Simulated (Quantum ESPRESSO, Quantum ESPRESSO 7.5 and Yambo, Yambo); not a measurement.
## WS2 (Tungstenite): Bethe-Salpeter spectra with Yambo

Wanted: excitons and ε₂ of WS2 (Tungstenite), with cost.

Program: Quantum ESPRESSO 7.5 and Yambo 5.3.0. Level of theory: PBEsol and many-body steps on it, plane waves. Results are calculated unless marked as measured.

Report form: the programs' logs are mostly left out.

### Step 1. Starting point

The structure is trigonal, space group R3m (No. 160). Conventional cell: a = 3.158 Å, b = 3.158 Å, c = 18.490 Å, α = 90.00°, β = 90.00°, γ = 120.00°. Nearest to W lie 6 S at 2.40 Å. S has 3 W at 2.40 Å nearest. Nearest to S lie 3 W at 2.40 Å. Farther neighbours and most contacts between anions are not listed.

Geometry: measured (diffraction); atoms relaxed with PBEsol. The runs that relaxed it are not among those shown. Spin-orbit coupling is left out unless a step names it.

### Step 2. Empty states on the mesh, 4×4×4 mesh, 133 bands

This step: Quantum ESPRESSO 7.5; DFT, PBEsol, plane waves, norm-conserving pseudopotentials.

The sums over transitions need many empty states on a uniform mesh; this step solves for them.

pw.in reads:

```
&control
  calculation = 'nscf'
  prefix = 'x'
  outdir = 'o'
  pseudo_dir = 'pseudo'
/
&system
  ibrav = 0
  nat = 3
  ntyp = 2
  ecutwfc = 62.0
  nbnd = 133
  force_symmorphic = .true.
/
&electrons
  conv_thr = 1e-9
  electron_maxstep = 80
  diago_full_acc = .true.
  diago_thr_init = 5e-6
/
ATOMIC_SPECIES
  W 183.84 W.upf
  S 32.06 S.upf
CELL_PARAMETERS angstrom
  1.5790000000 0.9116360751 6.1633333333
  -1.5790000000 0.9116360751 6.1633333333
  -0.0000000000 -1.8232721501 6.1633333333
ATOMIC_POSITIONS crystal
  W 0.0006659083 0.0006659083 0.0006659083
  S 0.2495424176 0.2495424176 0.2495424176
  S 0.4184916740 0.4184916740 0.4184916740
K_POINTS automatic
  4 4 4 0 0 0
```

Launch:

```
OMP_NUM_THREADS=1 mpirun -n 4 pw.x -nk 4 -in pw.in > pw.out
```

Wall time 30 s (4 MPI ranks of Arm Neoverse V1, shared host); peak memory 0.37 GiB.

This step gave:

| Quantity | Value |
| --- | --- |
| gap | 1.328 eV |
| k of the valence top | -0.5, -0.5, -0.5 |
| k of the conduction bottom | 0, 0, 0.25 |
| least direct gap | 2.286 eV |
| k points computed | 13 |
| lowest point of the top converged band, above the valence top | 84.5590 eV |

On this mesh the gap is 1.328 eV.

The density comes from a self-consistent run that is not shown.

### Step 3. Conversion and set-up

This step: Yambo 5.3.0; conversion and set-up on PBEsol, plane waves, norm-conserving pseudopotentials.

The states are converted to the many-body program's format and the q mesh is built.

Launch:

```
(cd o/x.save; p2y > p2y.log; mv SAVE ../..); yambo > setup.log
```

### Step 4. Screening and self-energy, 4×4×4 mesh, 133 bands, screening to 163.3 eV

G0W0 replaces the xc potential by the self-energy, built once from these orbitals. Only a window of levels is corrected, while the sums run over the empty bands that the input names.

This step: G0W0 on PBEsol, plane waves, norm-conserving pseudopotentials.

gw1.in reads:

```
HF_and_locXC
gw0
dyson
ppa
em1d
rim_cut
RandQpts= 1000000
RandGvec= 1 RL
EXXRLvcs= 62 Ry
VXCRLvcs= 248 Ry
Chimod= "HARTREE"
% BndsRnXp
 1 | 133 |
%
NGsBlkXp= 12 Ry
% LongDrXp
 1 | 1 | 1 |
%
% GbndRnge
 1 | 133 |
%
DysSolver= "n"
ExtendOut
PPAPntXp= 27.21138 eV
% QPkrange
 13 | 13 | 12 | 15 |
 2 | 2 | 12 | 15 |
 1 | 1 | 12 | 15 |
%
```

Launch:

```
OMP_NUM_THREADS=1 mpirun -n 4 yambo -F gw1.in -J gw1 -C gw1 > gw1.log
```

Numbers from this step:

```yaml
g0w0_gap_on_the_points_computed: 1.841 eV
starting_gap_on_the_mesh: 1.328 eV
k_of_the_valence_top: -0.5, -0.5, -0.5
k_of_the_conduction_bottom: 0, 0, 0.25
least_direct_g0w0_gap_on_the_computed_points: 2.820 eV
```

The gap on the mesh goes from 1.33 eV to 1.84 eV, a correction of +0.51 eV.

The gap opens by 0.513 eV; the next steps shift the empty bands rigidly by 0.534 eV, the correction at the start's least direct gap. The exciton steps add spin-orbit coupling, which this shift does not hold.

### Step 5. Empty states on the mesh, 4×4×4 mesh, 50 bands

This step: Quantum ESPRESSO 7.5; DFT, PBEsol with spin-orbit coupling, plane waves, norm-conserving pseudopotentials.

Edit pw.in of step 2 so:

```diff
@@ -11,4 +11,6 @@
   ecutwfc = 62.0
-  nbnd = 133
+  nbnd = 50
   force_symmorphic = .true.
+  noncolin = .true.
+  lspinorb = .true.
 /
```

Launch:

```
OMP_NUM_THREADS=1 mpirun -n 4 pw.x -nk 4 -in pw.in > pw.out
```

It took 27 s on 4 MPI ranks; peak memory 0.44 GiB.

This step gave:

```
gap                                                           : 1.262 eV
k of the valence top                                          : -0.5, -0.5, -0.5
k of the conduction bottom                                    : 0, 0, 0.25
least direct gap                                              : 2.186 eV
k points computed                                             : 13
lowest point of the top converged band, above the valence top : 12.08 eV
```

On this mesh the gap is 1.262 eV.

The density comes from a self-consistent run that is not shown, made with spin-orbit coupling and fully relativistic files.

### Step 6. Conversion and set-up

This step: Yambo 5.3.0; conversion and set-up on PBEsol with spin-orbit coupling, plane waves, norm-conserving pseudopotentials.

Launch:

```
(cd o/x.save; p2y > p2y.log; mv SAVE ../..); yambo > setup.log
```

### Step 7. Excitons

Light makes an electron and a hole together. The Bethe-Salpeter equation adds their screened attraction and their exchange, in a window of bands around the gap.

This step: Bethe-Salpeter equation on PBEsol with a scissors shift with spin-orbit coupling, plane waves, norm-conserving pseudopotentials.

bse3.in reads:

```
optics
bss
bse
em1s
dipoles
rim_cut
RandQpts= 1000000
RandGvec= 1 RL
Chimod= "HARTREE"
BSKmod= "SEX"
BSEmod= "resonant"
BSSmod= "d"
BSENGexx= 20 Ry
BSENGBlk= 4 Ry
% BSEQptR
 1 | 1 |
%
% BSEBands
 23 | 34 |
%
% BEnRange
 0 | 5 | eV
%
% BDmRange
 0.1 | 0.1 | eV
%
BEnSteps= 101
% BLongDir
 1 | 0 | 0 |
%
% BndsRnXs
 9 | 50 |
%
NGsBlkXs= 4 Ry
% LongDrXs
 1 | 1 | 1 |
%
% KfnQP_E
 0.534 | 1.0 | 1.0 |
%
WRbsWF
FFTGvecs= 30 Ry
```

Launch:

```
OMP_NUM_THREADS=2 mpirun -n 2 yambo -F bse3.in -J bse3 -C bse3 > bse3.log
```

This step gave:

```yaml
transitions_in_the_window: 2048
direct_gap_of_the_transition_levels: 2.720 eV
lowest_state: 2.391 eV
first_strong_exciton_over_a_fiftieth_of_the_strongest_listed: 2.400 eV
binding_of_the_lowest_state_below_the_direct_gap: 0.3284 eV
coulomb_term_of_one_mesh_cell: 0.2802 eV
```

The binding is 1.2 times the screened Coulomb term of one mesh cell (0.28 eV), so it is not shown settled.

The lowest state lies at 2.391 eV, 0.328 eV under the direct gap.

Lines within 3 meV are set at the lowest of them, and the highest group, which the list may cut short, is left out. Exciton lines, with heights relative to the strongest:

```
position (eV)  lines merged  strength, relative
        2.391             4                 1.3
        2.400             2                  49
        2.409             2                 5.1
        2.629             1                 0.0
        2.632             2                  22
        2.636             1                 0.0
        2.654             2                  56
        2.666             1                 0.0
        2.669             2                 100
        2.678             2                 0.0
        2.687             2                 6.2
        2.692             2                  19
```

The ε₂ has structure finer than the step of the table below, so its rows give means over 0.2 eV, whole bins alone (the curve runs from 0 to 5 eV). Peaks (eV: height): BSE 2.65: 14.6, 3.10: 24.6, 3.45: 21.8, 4.25: 14.1; no electron-hole interaction 3.00: 10.3, 3.45: 18.2, 3.80: 19.4, 4.20: 17.7, 4.75: 16.0.

Field along x; broadening 0.1 eV; transition window only. Limits: finite bands, cutoff and mesh; exciton not shown settled in the k mesh. The ε₂ by photon energy; means over each step:

```
photon energy (eV)    BSE  no electron-hole interaction
               0.2  0.117                        0.0864
               0.4  0.134                        0.0969
               0.6  0.155                         0.110
               0.8  0.182                         0.125
               1.0  0.217                         0.144
               1.2  0.265                         0.169
               1.4  0.333                         0.201
               1.6  0.436                         0.244
               1.8  0.609                         0.305
               2.0  0.956                         0.397
               2.2   2.03                         0.554
               2.4   5.42                         0.886
               2.6   11.1                          2.07
               2.8   10.9                          4.36
               3.0   18.9                          8.85
               3.2   17.7                          9.27
               3.4   18.8                          16.6
               3.6   14.0                          13.9
               3.8   12.7                          17.7
               4.0   10.5                          14.7
               4.2   13.4                          16.3
               4.4   10.2                          9.70
               4.6   6.83                          10.5
               4.8   5.06                          14.8
```

### Step 8. Empty states on the mesh, 6×6×6 mesh, 50 bands

This step: Quantum ESPRESSO 7.5; DFT, PBEsol with spin-orbit coupling, plane waves, norm-conserving pseudopotentials.

Edit pw.in of step 5 so:

```diff
@@ -34,2 +34,2 @@
 K_POINTS automatic
-  4 4 4 0 0 0
+  6 6 6 0 0 0
```

Launch:

```
OMP_NUM_THREADS=1 mpirun -n 4 pw.x -nk 4 -in pw.in > pw.out
```

It took 51 s on 4 MPI ranks; peak memory 0.44 GiB; 3.4 min of CPU time.

This step gave:

```
gap                                                           : 0.8720 eV
k of the valence top                                          : -0.5, -0.5, -0.5
k of the conduction bottom                                    : 0, 0.1667, -0.1667
least direct gap                                              : 1.622 eV
k points computed                                             : 32
lowest point of the top converged band, above the valence top : 11.87 eV
```

On this mesh the gap is 0.872 eV.

### Step 9. Conversion and set-up

This step: Yambo 5.3.0; conversion and set-up on PBEsol with spin-orbit coupling, plane waves, norm-conserving pseudopotentials.

Launch:

```
(cd o/x.save; p2y > p2y.log; mv SAVE ../..); yambo > setup.log
```

### Step 10. k mesh (6×6×6)

This step: Bethe-Salpeter equation on PBEsol with a scissors shift with spin-orbit coupling, plane waves, norm-conserving pseudopotentials.

bse5.in, as its differences from bse3.in of step 7:

```diff
@@ -18,6 +18,6 @@
 % BSEBands
- 23 | 34 |
+ 23 | 30 |
 %
 % BEnRange
- 0 | 5 | eV
+ 0 | 4 | eV
 %
@@ -26,3 +26,3 @@
 %
-BEnSteps= 101
+BEnSteps= 81
 % BLongDir
```

Launch:

```
OMP_NUM_THREADS=2 mpirun -n 2 yambo -F bse5.in -J bse5 -C bse5 > bse5.log
```

This step gave:

```yaml
transitions_in_the_window: 3456
direct_gap_of_the_transition_levels: 2.156 eV
lowest_state: 1.789 eV
first_strong_exciton_over_a_fiftieth_of_the_strongest_listed: 1.843 eV
binding_of_the_lowest_state_below_the_direct_gap: 0.3672 eV
coulomb_term_of_one_mesh_cell: 0.1524 eV
```

The lowest state lies at 1.789 eV, 0.367 eV under the direct gap.

Field along x; broadening 0.1 eV; transition window only. Limits: finite bands, cutoff and mesh. Table of ε₂ by photon energy; read off at these points:

```
photon energy (eV)    BSE  no electron-hole interaction
              0.00  0.150                         0.116
              0.10  0.162                         0.124
              0.20  0.176                         0.134
              0.30  0.192                         0.144
              0.45  0.222                         0.162
              0.55  0.246                         0.176
              0.65  0.275                         0.193
              0.75  0.311                         0.212
              0.85  0.355                         0.235
              0.95  0.411                         0.262
              1.10  0.529                         0.314
              1.20  0.647                         0.359
              1.30  0.821                         0.417
              1.40   1.10                         0.493
              1.50   1.59                         0.598
              1.60   2.62                         0.748
              1.75   8.31                          1.15
              1.85   14.9                          1.68
              1.95   8.27                          2.81
              2.05   5.86                          5.82
              2.15   8.47                          14.0
              2.25   11.6                          12.6
              2.40   5.99                          5.84
              2.50   7.42                          8.29
              2.60   9.51                          11.1
              2.70   12.8                          6.77
              2.80   12.6                          6.02
              2.90   15.7                          6.74
              3.05   19.9                          9.92
              3.15   15.9                          13.2
              3.25   16.8                          18.1
              3.35   18.8                          16.2
              3.45   14.3                          16.6
              3.55   11.7                          15.4
              3.70   13.1                          14.5
              3.80   13.1                          14.7
              3.90   14.5                          13.9
              4.00   11.3                          13.2
```

The window of bands is narrower than in the first exciton run, so this row is not like for like with it.

### Step 11. Spectrum in a wider window

bse6.in reads:

```
optics
bss
bse
em1s
dipoles
rim_cut
RandQpts= 1000000
RandGvec= 1 RL
Chimod= "HARTREE"
BSKmod= "SEX"
BSEmod= "resonant"
BSSmod= "h"
BSENGexx= 20 Ry
BSENGBlk= 4 Ry
% BSEQptR
 1 | 1 |
%
% BSEBands
 19 | 34 |
%
% BEnRange
 0 | 7 | eV
%
% BDmRange
 0.1 | 0.1 | eV
%
BEnSteps= 141
% BLongDir
 1 | 0 | 0 |
%
% BndsRnXs
 9 | 50 |
%
NGsBlkXs= 4 Ry
% LongDrXs
 1 | 1 | 1 |
%
% KfnQP_E
 0.534 | 1.0 | 1.0 |
%
BSHayTrs= -0.02
FFTGvecs= 30 Ry
```

Launch:

```
OMP_NUM_THREADS=2 mpirun -n 2 yambo -F bse6.in -J bse6,bse5_W -C bse6 > bse6.log
```

This step gave:

```yaml
transitions_in_the_window: 13824
direct_gap_of_the_transition_levels: 2.156 eV
```

The ε₂ has structure finer than the step of the table below, so its rows give means over 0.2 eV, whole bins alone (the curve runs from 0 to 7 eV). Peaks (eV: height): BSE 1.85: 15.4, 2.25: 12.2, 3.05: 22.4, 3.35: 21.4, 3.90: 18.5, 4.35: 21.1; no electron-hole interaction 2.20: 16.3, 2.60: 11.3, 3.25: 18.8, 4.25: 15.9, 4.75: 20.3, 5.85: 13.2.

Field along x; broadening 0.1 eV; transition window only. Limits: finite bands, cutoff and mesh; exciton not shown settled in the k mesh. The ε₂ by photon energy; means over each step:

```
photon energy (eV)    BSE  no electron-hole interaction
               0.2  0.223                         0.166
               0.4  0.264                         0.190
               0.6  0.320                         0.222
               0.8  0.400                         0.265
               1.0  0.526                         0.324
               1.2  0.751                         0.412
               1.4   1.26                         0.555
               1.6   3.12                         0.827
               1.8   11.5                          1.51
               2.0   7.73                          4.63
               2.2   10.3                          13.0
               2.4   7.44                          6.92
               2.6   11.2                          9.74
               2.8   16.8                          6.69
               3.0   20.5                          9.39
               3.2   18.8                          16.4
               3.4   19.2                          17.1
               3.6   15.6                          16.9
               3.8   16.9                          17.0
               4.0   16.2                          14.5
               4.2   17.7                          14.8
               4.4   20.4                          13.1
               4.6   16.1                          15.8
               4.8   13.3                          19.1
               5.0   10.6                          16.1
               5.2   8.97                          13.9
               5.4   8.64                          10.9
               5.6   9.21                          9.38
               5.8   9.38                          11.9
               6.0   7.68                          10.8
               6.2   7.80                          9.73
               6.4   6.42                          9.96
               6.6   5.00                          9.04
               6.8   4.45                          7.57
```

### Step 12. The runs together

```
                       run   mesh  transitions  broadening (eV)  direct gap (eV)  lowest state (eV)  binding (eV)  mesh cell's term (eV)  tallest peak (eV)  height
                  excitons  4×4×4         2048              0.1            2.720              2.391         0.328                  0.280               3.10    24.6
            k mesh (6×6×6)  6×6×6         3456              0.1            2.156              1.789         0.367                  0.152               3.05    19.9
spectrum in a wider window  6×6×6        13824              0.1            2.156                  -             -                      -               3.05    22.4
```

### Step 13. What came out

| Property | Result |
| --- | --- |
| excitons | lowest state 2.391 eV (not settled in the k mesh) |
| k mesh (6×6×6) | lowest state 1.789 eV |
| spectrum in a wider window | tallest peak 3.0 eV |

What this shows: On the 4×4×4 mesh the lowest exciton lies at 2.391 eV, 0.328 eV below the direct gap; one cell of the mesh carries a screened Coulomb term of 0.28 eV by a cubic estimate, rough for this lattice, so this binding is not shown settled. That state is dark or weak; the first strong one lies at 2.400 eV. Bindings below are those of the lowest state. k mesh (6×6×6), against «excitons (4×4×4)»: the lowest state moves by −0.603 eV (keys changed: BSEBands, BEnRange, BEnSteps, the mesh and the band window). Spectrum in a wider window, against «k mesh (6×6×6)»: the tallest peak stays (keys changed: BSEBands, BSSmod, BEnRange, BSHayTrs, BEnSteps and the band window). Lines within a few meV of each other can be one level split by numerical noise, or distinct levels. Screening is static and electronic alone, and only transitions inside the band window count.

[Paths, hosts, dates, memory and timing lines, banners, echoed tables and standing remarks are left out of the program output.]

[Logs are printed without paths, hosts, clocks, repeated set-up lines and the standing remarks that a program may print on its own settings, such as how far it seeks lower states.]

[Runs of the session that timed out or met a known fault of the program may be left out.]

[Hosts, paths, dates, database ids (printed as entryN), source tags and the programs' standing remarks are cut or masked in the printed files.]
